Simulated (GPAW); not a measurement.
# ZnS: convergence and level of theory in optics

Settings are changed, step by step, from a base run on ZnS. The cell comes from an older database entry, whose edges can differ from later determinations, mostly by under a per cent.

Calculated with GPAW 26.7.0; DFT, LDA, plane-wave PAW (GPAW data sets), scalar-relativistic, RPA, optical limit.

Most raw output is cut from this account.

The database entry behind the starting cell differs from later determinations by our own check (about 0.1 % short), so it need not match the best structure at ambient conditions.

### Step 1. Set-up

The structure is cubic, space group F-43m (No. 216). The conventional cell has a = 5.404 Å, b = 5.404 Å, c = 5.404 Å, α = 90.00°, β = 90.00°, γ = 90.00°. Zn has 4 S at 2.34 Å nearest. Nearest to S lie 4 Zn at 2.34 Å. Farther neighbours and most contacts between anions are not listed.

### Step 2. Ground state

The self-consistent density comes first; it also tells whether there is a gap, which decides the occupations and the need for a Drude term.

This step: DFT, LDA, plane-wave PAW (GPAW data sets), scalar-relativistic, ground state (GPAW 26.7.0).

The input, gs.py:

```python
from ase import Atoms
from ase.dft.bandgap import bandgap
from gpaw import GPAW, PW, FermiDirac

atoms = Atoms(['Zn', 'S'],
              cell=[[0.000000000000, 2.702000000000, 2.702000000000],
                    [2.702000000000, 0.000000000000, 2.702000000000],
                    [2.702000000000, 2.702000000000, 0.000000000000]],
              scaled_positions=[[0.750000000000, 0.750000000000, 0.750000000000],
                                [0.000000000000, 0.000000000000, 0.000000000000]],
              pbc=[True, True, True])
atoms.calc = GPAW(mode=PW(400), xc='LDA', kpts={'size': (7, 7, 7), 'gamma': True},
                  occupations=FermiDirac(0.05), maxiter=150, txt='gs.txt')
print('energy (eV)', atoms.get_potential_energy())
print('Fermi level (eV)', atoms.calc.get_fermi_level())
print('valence electrons', atoms.calc.get_number_of_electrons())
print('gap (eV)', bandgap(atoms.calc, output=None)[0])
print('direct gap (eV)', bandgap(atoms.calc, direct=True, output=None)[0])
atoms.calc.write('gs.gpw')
```

Command:

```console
$ OMP_NUM_THREADS=1 python gs.py
```

Elapsed: 4.2 s, on 1 thread of Arm Neoverse V2, shared host; peak memory 0.13 GiB.

Numbers from this step:

| Item | Value |
| --- | --- |
| energy | -8.222 eV |
| Fermi energy | 4.392 eV |
| gap on the k-mesh | 1.859 eV |
| direct gap on the mesh | 1.859 eV |
| electrons | 18 |

There is a gap, 1.86 eV on this mesh (points off the mesh can give less), so no carriers' term is needed.

### Step 3. Bands for the response

The response needs many more empty bands than the density does.

This step: DFT, LDA, plane-wave PAW (GPAW data sets), scalar-relativistic, bands at fixed density (GPAW 26.7.0).

The input, nscf.py:

```python
from ase.dft.bandgap import bandgap
from gpaw import GPAW, FermiDirac

calc = GPAW('gs.gpw').fixed_density(kpts={'size': (12, 12, 12), 'gamma': True}, nbands=36, convergence={'bands': 30},
                                    occupations=FermiDirac(0.001), txt='nscf.txt')
print('gap (eV)', bandgap(calc, output=None)[0])
print('direct gap (eV)', bandgap(calc, direct=True, output=None)[0])
print('top band over the Fermi level (eV)', min(calc.get_eigenvalues(kpt=k)[29] for k in range(len(calc.get_ibz_k_points()))) - calc.get_fermi_level())
calc.write('full.gpw', mode='all')
```

Command:

```console
$ OMP_NUM_THREADS=1 python nscf.py
```

Elapsed: 39 s, on 1 thread; peak memory 0.17 GiB.

### Step 4. Dielectric function, RPA

Local fields let the induced charge screen the field inside the cell, which as a rule lowers ε, most along directions where the density is uneven.

This step: DFT, LDA, plane-wave PAW (GPAW data sets), scalar-relativistic, RPA, optical limit (GPAW 26.7.0).

The input, df.py:

```python
from gpaw.response.df import DielectricFunction

df = DielectricFunction('full.gpw', frequencies={'type': 'nonlinear', 'domega0': 0.03, 'omega2': 8},
                        ecut=80,
                        eta=0.1,
                        nbands=30,
                        txt='df.txt')
for direction in ['x']:
    df.get_dielectric_function(xc='RPA', direction=direction, filename=f'df_{direction}.csv')
```

Command:

```console
$ OMP_NUM_THREADS=1 python df.py
```

Wall time 6.5 s (1 thread); peak memory 0.29 GiB.

This step gave:

- electronic dielectric constant ε∞, mean over x, y and z (by symmetry where fewer were run): 5.958
- main peak of Im epsilon, first axis: 5.782 eV

The Im ε, E ∥ x has structure finer than the step of the table below, so its rows give means over 1 eV, whole bins alone (the curve runs from 0 to 19.9 eV). Peaks (eV: height): 4.5: 6.85, 5.8: 12.9, 7.7: 6.87.

Values under the direct gap are tails of Lorentzian lines. Im ε, E ∥ x against photon energy; means over each step:

| photon energy (eV) | Im ε, E ∥ x |
| --- | --- |
| 1 | 0.0577 |
| 2 | 0.672 |
| 3 | 1.63 |
| 4 | 4.64 |
| 5 | 5.76 |
| 6 | 10.1 |
| 7 | 5.25 |
| 8 | 5.63 |
| 9 | 3.62 |
| 10 | 2.39 |
| 11 | 2.05 |
| 12 | 1.56 |
| 13 | 1.26 |
| 14 | 0.968 |
| 15 | 0.638 |
| 16 | 0.500 |
| 17 | 0.464 |
| 18 | 0.402 |
| 19 | 0.459 |

### Step 5. ALDA kernel

ALDA on top of RPA lets exchange and correlation respond too.

This step: DFT, LDA, plane-wave PAW (GPAW data sets), scalar-relativistic, linear-response TDDFT with the ALDA kernel, optical limit (GPAW 26.7.0).

df.py: that of step 4 with these lines changed.

```diff
@@ -8,2 +8,2 @@
 for direction in ['x']:
-    df.get_dielectric_function(xc='RPA', direction=direction, filename=f'df_{direction}.csv')
+    df.get_dielectric_function(xc='ALDA', direction=direction, filename=f'df_{direction}.csv')
```

Command:

```console
$ OMP_NUM_THREADS=1 python df.py
```

Wall time 8 s (1 thread); peak memory 0.65 GiB.

Numbers from this step:

* electronic dielectric constant ε∞, mean over x, y and z (by symmetry where fewer were run): 6.237
* main peak of Im epsilon, first axis: 5.766 eV

The Im ε has structure finer than the step of the table below, so its rows give means over 1 eV, whole bins alone (the curve runs from 0 to 19.9 eV). Peaks (eV: height): base run 4.5: 6.85, 5.8: 12.9, 7.7: 6.87; ALDA kernel 4.4: 7.52, 5.8: 14.1, 7.7: 7.07.

The runs together. Im ε against photon energy; means over each step:

| photon energy (eV) | base run | ALDA kernel |
| --- | --- | --- |
| 1 | 0.0577 | 0.0621 |
| 2 | 0.672 | 0.717 |
| 3 | 1.63 | 1.80 |
| 4 | 4.64 | 5.21 |
| 5 | 5.76 | 6.37 |
| 6 | 10.1 | 10.6 |
| 7 | 5.25 | 5.40 |
| 8 | 5.63 | 5.76 |
| 9 | 3.62 | 3.60 |
| 10 | 2.39 | 2.44 |
| 11 | 2.05 | 2.04 |
| 12 | 1.56 | 1.55 |
| 13 | 1.26 | 1.22 |
| 14 | 0.968 | 0.914 |
| 15 | 0.638 | 0.613 |
| 16 | 0.500 | 0.481 |
| 17 | 0.464 | 0.462 |
| 18 | 0.402 | 0.402 |
| 19 | 0.459 | 0.449 |

ε∞ goes from 5.96 to 6.24 and the main peak goes from 5.78 to 5.77 eV, at about the same cost with the bands' step included (this step alone took 8 s, against 6.5 s).

### Step 6. Fewer bands

The geometry of step 4 again, with the band count changed.

How many empty bands does the window need?

This step: DFT, LDA, plane-wave PAW (GPAW data sets), scalar-relativistic, RPA, optical limit (GPAW 26.7.0).

The input, df.py:

```python
from gpaw.response.df import DielectricFunction

df = DielectricFunction('full.gpw', frequencies={'type': 'nonlinear', 'domega0': 0.03, 'omega2': 8},
                        ecut=80,
                        eta=0.1,
                        nbands=16,
                        txt='df.txt')
for direction in ['x']:
    df.get_dielectric_function(xc='RPA', direction=direction, filename=f'df_{direction}.csv')
```

Command:

```console
$ OMP_NUM_THREADS=1 python df.py
```

Run time: 4.4 s. Hardware: 1 thread; peak memory 0.27 GiB.

Read-outs, printed or worked out from the files:

```
electronic dielectric constant ε∞, mean over x, y and z (by symmetry where fewer were run) : 5.898
main peak of Im epsilon, first axis                                                        : 5.783 eV
```

The runs together. Table of Im ε by photon energy; read off at these points:

| photon energy (eV) | base run | fewer bands |
| --- | --- | --- |
| 0.00 | 0 | 0 |
| 0.50 | 0.0216 | 0.0215 |
| 1.00 | 0.0511 | 0.0510 |
| 1.50 | 0.129 | 0.129 |
| 2.00 | 0.428 | 0.430 |
| 2.50 | 1.54 | 1.55 |
| 3.00 | 1.69 | 1.70 |
| 3.50 | 2.72 | 2.72 |
| 4.00 | 4.30 | 4.29 |
| 4.50 | 6.54 | 6.56 |
| 5.00 | 5.53 | 5.53 |
| 5.50 | 7.26 | 7.17 |
| 5.77 | 12.9 | 12.6 |
| 6.00 | 10.7 | 10.5 |
| 6.50 | 6.62 | 6.46 |
| 7.00 | 4.48 | 4.25 |
| 7.50 | 6.45 | 6.05 |
| 7.67 | 6.87 | 6.54 |
| 8.00 | 5.56 | 5.38 |
| 8.50 | 4.73 | 4.69 |
| 9.00 | 3.37 | 3.38 |
| 9.50 | 2.77 | 2.89 |
| 10.00 | 2.39 | 2.42 |
| 10.50 | 2.62 | 2.66 |
| 11.00 | 1.90 | 1.96 |
| 11.50 | 1.76 | 1.84 |
| 12.00 | 1.61 | 1.71 |
| 12.50 | 1.54 | - |
| 13.00 | 1.20 | - |
| 13.50 | 1.24 | - |
| 14.00 | 0.952 | - |
| 14.50 | 0.705 | - |
| 15.00 | 0.634 | - |
| 15.50 | 0.577 | - |
| 16.00 | 0.508 | - |
| 16.50 | 0.412 | - |
| 17.00 | 0.473 | - |
| 17.50 | 0.455 | - |
| 18.00 | 0.366 | - |
| 18.50 | 0.463 | - |
| 19.00 | 0.476 | - |
| 19.50 | 0.479 | - |

ε∞ goes from 5.96 to 5.90 and the main peak stays at 5.78 eV, at about the same cost with the bands' step included (this step alone took 4.4 s, against 6.5 s).

### Step 7. Local-field cutoff, 100 eV

The size of the dielectric matrix is changed.

The input, df.py:

```python
from gpaw.response.df import DielectricFunction

df = DielectricFunction('full.gpw', frequencies={'type': 'nonlinear', 'domega0': 0.03, 'omega2': 8},
                        ecut=100,
                        eta=0.1,
                        nbands=30,
                        txt='df.txt')
for direction in ['x']:
    df.get_dielectric_function(xc='RPA', direction=direction, filename=f'df_{direction}.csv')
```

Command:

```console
$ OMP_NUM_THREADS=1 python df.py
```

Wall time 7.8 s (1 thread); peak memory 0.38 GiB.

Numbers from this step:

```
electronic dielectric constant ε∞, mean over x, y and z (by symmetry where fewer were run) : 5.946
```

The Im ε has structure finer than the step of the table below, so its rows give means over 0.5 eV, whole bins alone (the curve runs from 0 to 19.9 eV). Peaks (eV: height): base run 4.47: 6.85, 5.77: 12.9, 7.67: 6.87; local-field cutoff, 100 eV 4.47: 6.80, 5.77: 12.9, 7.67: 6.90.

The runs together. Im ε against photon energy; means over each step:

| photon energy (eV) | base run | local-field cutoff, 100 eV |
| --- | --- | --- |
| 0.5 | 0.0219 | 0.0218 |
| 1.0 | 0.0524 | 0.0521 |
| 1.5 | 0.161 | 0.160 |
| 2.0 | 0.517 | 0.514 |
| 2.5 | 1.31 | 1.30 |
| 3.0 | 1.54 | 1.53 |
| 3.5 | 2.81 | 2.78 |
| 4.0 | 4.44 | 4.39 |
| 4.5 | 6.05 | 6.00 |
| 5.0 | 5.32 | 5.29 |
| 5.5 | 7.99 | 7.95 |
| 6.0 | 11.2 | 11.2 |
| 6.5 | 7.30 | 7.34 |
| 7.0 | 4.70 | 4.72 |
| 7.5 | 6.29 | 6.31 |
| 8.0 | 5.53 | 5.55 |
| 8.5 | 4.54 | 4.55 |
| 9.0 | 3.50 | 3.52 |
| 9.5 | 2.83 | 2.84 |
| 10.0 | 2.34 | 2.34 |
| 10.5 | 2.40 | 2.39 |
| 11.0 | 1.98 | 1.98 |
| 11.5 | 1.75 | 1.75 |
| 12.0 | 1.56 | 1.56 |
| 12.5 | 1.48 | 1.48 |
| 13.0 | 1.18 | 1.18 |
| 13.5 | 1.19 | 1.19 |
| 14.0 | 0.948 | 0.949 |
| 14.5 | 0.737 | 0.737 |
| 15.0 | 0.632 | 0.633 |
| 15.5 | 0.590 | 0.591 |
| 16.0 | 0.502 | 0.503 |
| 16.5 | 0.428 | 0.428 |
| 17.0 | 0.471 | 0.472 |
| 17.5 | 0.449 | 0.449 |
| 18.0 | 0.376 | 0.376 |
| 18.5 | 0.438 | 0.438 |
| 19.0 | 0.462 | 0.462 |
| 19.5 | 0.469 | 0.469 |

ε∞ goes from 5.96 to 5.95 and the main peak stays at 5.78 eV, at about the same cost with the bands' step included (this step alone took 7.8 s, against 6.5 s).

### Step 8. Broadening, 0.3 eV

Only the lines' width or shape changes, not the transitions.

df.py: that of step 7 with these lines changed.

```diff
@@ -3,4 +3,4 @@
 df = DielectricFunction('full.gpw', frequencies={'type': 'nonlinear', 'domega0': 0.03, 'omega2': 8},
-                        ecut=100,
-                        eta=0.1,
+                        ecut=80,
+                        eta=0.3,
                         nbands=30,
```

Command:

```console
$ OMP_NUM_THREADS=1 python df.py
```

It took 6.3 s on 1 thread; peak memory 0.29 GiB.

This step gave:

* electronic dielectric constant ε∞, mean over x, y and z (by symmetry where fewer were run): 5.942
* main peak of Im epsilon, first axis: 5.886 eV

The Im ε has structure finer than the step of the table below, so its rows give means over 0.5 eV, whole bins alone (the curve runs from 0 to 19.9 eV). Peaks (eV: height): base run 4.47: 6.85, 5.77: 12.9, 7.67: 6.87; broadening, 0.3 eV 5.87: 9.33.

The runs together. The Im ε by photon energy; means over each step:

| photon energy (eV) | base run | broadening, 0.3 eV |
| --- | --- | --- |
| 0.5 | 0.0219 | 0.0646 |
| 1.0 | 0.0524 | 0.152 |
| 1.5 | 0.161 | 0.342 |
| 2.0 | 0.517 | 0.718 |
| 2.5 | 1.31 | 1.30 |
| 3.0 | 1.54 | 1.80 |
| 3.5 | 2.81 | 2.84 |
| 4.0 | 4.44 | 4.28 |
| 4.5 | 6.05 | 5.38 |
| 5.0 | 5.32 | 5.64 |
| 5.5 | 7.99 | 7.53 |
| 6.0 | 11.2 | 9.10 |
| 6.5 | 7.30 | 6.98 |
| 7.0 | 4.70 | 5.30 |
| 7.5 | 6.29 | 5.72 |
| 8.0 | 5.53 | 5.26 |
| 8.5 | 4.54 | 4.39 |
| 9.0 | 3.50 | 3.56 |
| 9.5 | 2.83 | 2.91 |
| 10.0 | 2.34 | 2.47 |
| 10.5 | 2.40 | 2.33 |
| 11.0 | 1.98 | 2.04 |
| 11.5 | 1.75 | 1.79 |
| 12.0 | 1.56 | 1.60 |
| 12.5 | 1.48 | 1.46 |
| 13.0 | 1.18 | 1.26 |
| 13.5 | 1.19 | 1.16 |
| 14.0 | 0.948 | 0.980 |
| 14.5 | 0.737 | 0.798 |
| 15.0 | 0.632 | 0.685 |
| 15.5 | 0.590 | 0.617 |
| 16.0 | 0.502 | 0.541 |
| 16.5 | 0.428 | 0.484 |
| 17.0 | 0.471 | 0.486 |
| 17.5 | 0.449 | 0.461 |
| 18.0 | 0.376 | 0.423 |
| 18.5 | 0.438 | 0.445 |
| 19.0 | 0.462 | 0.462 |
| 19.5 | 0.469 | 0.463 |

ε∞ goes from 5.96 to 5.94 and the main peak goes from 5.78 to 5.89 eV, at about the same cost with the bands' step included (this step alone took 6.3 s, against 6.5 s).

### Step 9. Runs side by side

Times include the step that made the bands; memory is that of the last step alone.

Times are for 1 thread of Arm Neoverse V2, shared host. The runs compared:

| no. | run | electronic dielectric constant ε∞, mean over x, y and z (by symmetry where fewer were run) | main peak of Im epsilon, first axis (eV) | time | memory (GiB) |
| --- | --- | --- | --- | --- | --- |
| 1 | dielectric function, RPA | 5.958 | 5.782 | 46 s | 0.29 |
| 2 | ALDA kernel | 6.237 | 5.766 | 47 s | 0.65 |
| 3 | fewer bands | 5.898 | 5.783 | 44 s | 0.27 |
| 4 | local-field cutoff, 100 eV | 5.946 | 5.783 | 47 s | 0.38 |
| 5 | broadening, 0.3 eV | 5.942 | 5.886 | 46 s | 0.29 |

### Step 10. Results

* electronic dielectric constant ε∞, mean over x, y and z (by symmetry where fewer were run) (RPA): 5.96
* main peak of Im epsilon, first axis: 5.78 eV

ε∞ moves most in “ALDA kernel” (+5 %) and “fewer bands” (-1 %). It changes by under 1 % in “broadening, 0.3 eV” and “local-field cutoff, 100 eV”. On the mesh the gap is 1.86 eV and the least direct gap 1.86 eV. Across the runs of step 9 the electronic dielectric constant ε∞, mean over x, y and z (by symmetry where fewer were run) runs from 5.90 (fewer bands) to 6.24 (ALDA kernel). In the base spectrum excitons and phonon-assisted transitions are missing; LDA gaps are as a rule too small, which pulls the onset down and ε∞ up. The sum runs over mesh points, so small or evenly spaced maxima can still be ripples of the mesh. In this version of GPAW the matrix elements of the optical limit are incomplete, which can lower ε − 1 by up to a tenth where first-row anions or d states rule, and shift it by more in d metals.

[Machine, clock and banner lines and Python warnings are left out of the logs.]

[Logs are printed without paths, hosts, clocks, repeated set-up lines and the standing remarks that a program may print on its own settings, such as how far it seeks lower states.]

[Hosts, paths, dates, database ids (printed as entryN), source tags and the programs' standing remarks are cut or masked in the printed files.]
